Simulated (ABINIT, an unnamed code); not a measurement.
**A GW run on Rb2Te (Fm-3m) in ABINIT, with inputs changed**

What do changed inputs do to GW on Rb2Te (Fm-3m)?

Main program and level: ABINIT 10.8.3; LDA and many-body steps on it, plane waves.

Report form: the programs' logs are mostly left out.

## 1. Set-up

Symmetry: Fm-3m, No. 225, cubic system. Conventional cell: a = 8.562 Å, b = 8.562 Å, c = 8.562 Å, α = 90.00°, β = 90.00°, γ = 90.00°. Nearest to Rb lie 4 Te at 3.71 Å. Nearest to Te lie 8 Rb at 3.71 Å. Farther neighbours and most contacts between anions are not listed.

The cell and positions are those that the Materials Project relaxed with its own functionals (PBE, PBE+U or r2SCAN), kept fixed. Spin-orbit coupling is left out unless a step names it.

## 2. Screening, 2×2×2 mesh, 166 bands, screening to 114.3 eV

This step: ABINIT 10.8.3; RPA screening on LDA, plane waves, norm-conserving pseudopotentials.

The RPA dielectric matrix is built and inverted for each q.

Contents of run.abi:

```
acell 3*1.0 Angstrom
rprim 
  -0.000000000000 4.281104429000 4.281104429000
  4.281104429000 -0.000000000000 4.281104429000
  4.281104429000 4.281104429000 -0.000000000000
ntypat 2
znucl 37 52
natom 3
typat 1 1 2
xred 
  0.250000000000 0.250000000000 0.250000000000
  0.750000000000 0.750000000000 0.750000000000
  0.000000000000 0.000000000000 0.000000000000
pp_dirpath "pseudos"
pseudos "Rb.upf, Te.upf"
ecut 39
ngkpt 2 2 2
nshiftk 1
shiftk 0 0 0
kptopt 1
chksymbreak 0
istwfk *1
occopt 1
irdwfk 1
optdriver 3
nband 166
ecuteps 4.2
inclvkb 2
awtr 1
symchi 1
indata_prefix "in"
outdata_prefix "out"
tmpdata_prefix "tmp"
```

Started as:

```sh
> OMP_NUM_THREADS=1 mpirun -n 4 abinit run.abi > log
```

Run time: 28 s. Hardware: 4 MPI ranks of Intel Xeon 6975P-C (Granite Rapids), shared host; peak memory 1.8 GiB; 1.9 min of CPU time.

Numbers from this step:

```
ε∞ with local fields, on this mesh, along the program's q direction : 4.568
the same without local fields                                       : 5.720
plasma frequency                                                    : 19.21 eV
plane waves in the screening matrix                                 : 411
```

Local fields lower ε∞ by 20 %. On a Γ-centred mesh this coarse the value itself is usually too large, while a short band sum pulls it down.

## 3. Base

The self-energy is evaluated for the states that the input lists, and the levels follow from it, in one-shot runs by the linearised quasiparticle equation.

This step: G0W0 on LDA, plane waves, norm-conserving pseudopotentials.

run.abi, as its differences from that of step 2:

```diff
@@ -24,8 +24,17 @@
 irdwfk 1
-optdriver 3
+optdriver 4
 nband 166
+gwcalctyp 0
+ecutsigx 39
+symsigma 1
+nkptgw 2
+kptgw 
+  0.5000000000 0.5000000000 0.0000000000
+  0.0000000000 0.0000000000 0.0000000000
+bdgw 
+  20 23
+  19 24
 ecuteps 4.2
-inclvkb 2
-awtr 1
-symchi 1
+irdscr 1
+ppmodel 1
 indata_prefix "in"
```

Elapsed: 14 s, on 4 MPI ranks; peak memory 1.7 GiB; 56 s of CPU time.

Numbers from this step:

| Quantity | Value |
| --- | --- |
| G0W0 gap on the points computed | 2.915 eV |
| starting gap on the mesh | 1.648 eV |
| k of the valence top | 0.5, 0.5, 0 |
| k of the conduction bottom | 0, 0, 0 |
| Z at the valence top | 0.79 |
| Z at the conduction bottom | 0.832 |
| least direct G0W0 gap on the computed points | 3.118 eV |

The gap on the mesh goes from 1.65 eV to 2.92 eV, a correction of +1.27 eV.

## 4. Scissors in G

run.abi, as its differences from that of step 3:

```diff
@@ -39,2 +39,3 @@
 ppmodel 1
+mbpt_sciss 0.5 eV
 indata_prefix "in"
```

The job ended after 15 s (4 MPI ranks; peak memory 1.7 GiB).

This step gave:

- G0W0 gap on the points computed: 2.969 eV
- starting gap on the mesh: 1.648 eV
- k of the valence top: 0.5, 0.5, 0
- k of the conduction bottom: 0, 0, 0
- Z at the valence top: 0.791
- Z at the conduction bottom: 0.833
- least direct G0W0 gap on the computed points: 3.172 eV

## 5. Exchange cutoff of one hartree

run.abi, as its differences from that of step 4:

```diff
@@ -27,3 +27,3 @@
 gwcalctyp 0
-ecutsigx 39
+ecutsigx 1
 symsigma 1
@@ -39,3 +39,2 @@
 ppmodel 1
-mbpt_sciss 0.5 eV
 indata_prefix "in"
```

The job ended after 5.1 s (4 MPI ranks; peak memory 1 GiB; 19 s of CPU time).

The run ended normally, though the input holds a fault or crude settings.

The fault put into this input: exchange cutoff of one hartree. It printed a gap of 1.78 eV, an artefact of the input.

## 6. Side by side

Times are wall times on 4 MPI ranks of Intel Xeon 6975P-C (Granite Rapids), shared host, good to a factor of about two. A run's time includes the screening step that it read.

```
          run   mesh  bands  screening cutoff (eV)  DFT gap (eV)  gap on the mesh (eV)  direct (eV)  ε∞ used  time
         base  2×2×2    166                  114.3         1.648                 2.915        3.118     4.57  42 s
scissors in G  2×2×2    166                  114.3         1.648                 2.969        3.172     4.57  43 s
```

## 7. Results

```json
{
  "base": "2.915 eV",
  "scissors in G": "2.969 eV",
  "known limits": "not at the basis limit; no spin-orbit coupling; coarse k mesh"
}
```

In words: Scissors in G: +0.054 eV against base (keys changed: mbpt_sciss). Bands and cutoff are finite, so the gap is not at the basis limit. The miss can reach some tenths of an eV and take either sign; the mesh is an error of its own. In the G0W0 runs levels were corrected at 2 k points alone, so a gap called «on the mesh» is the least over those, and an edge elsewhere would be missed. The 2×2×2 mesh is coarse for this cell, which bears on the long-range parts of exchange and screening. The many-body steps are scalar-relativistic: spin-orbit coupling is not in them.

[Paths, hosts, dates, memory and timing lines, banners, echoed tables and standing remarks are left out of the program output.]

[Logs are printed without paths, hosts, clocks, repeated set-up lines and the standing remarks that a program may print on its own settings, such as how far it seeks lower states.]

[Runs of the session that timed out or met a known fault of the program may be left out.]

[Hosts, paths, dates, database ids (printed as entryN), source tags and the programs' standing remarks are cut or masked in the printed files.]

[G0W0 gaps are taken among the corrected bands and points alone; a level outside them can change the order at an edge.]

[Where the unnamed code stands beside ABINIT at settings called matched, ABINIT's density can come from a denser mesh and the files from another edition; pairs whose starting gaps differed by over 0.03 eV were left out, so agreement reads better than it is.]
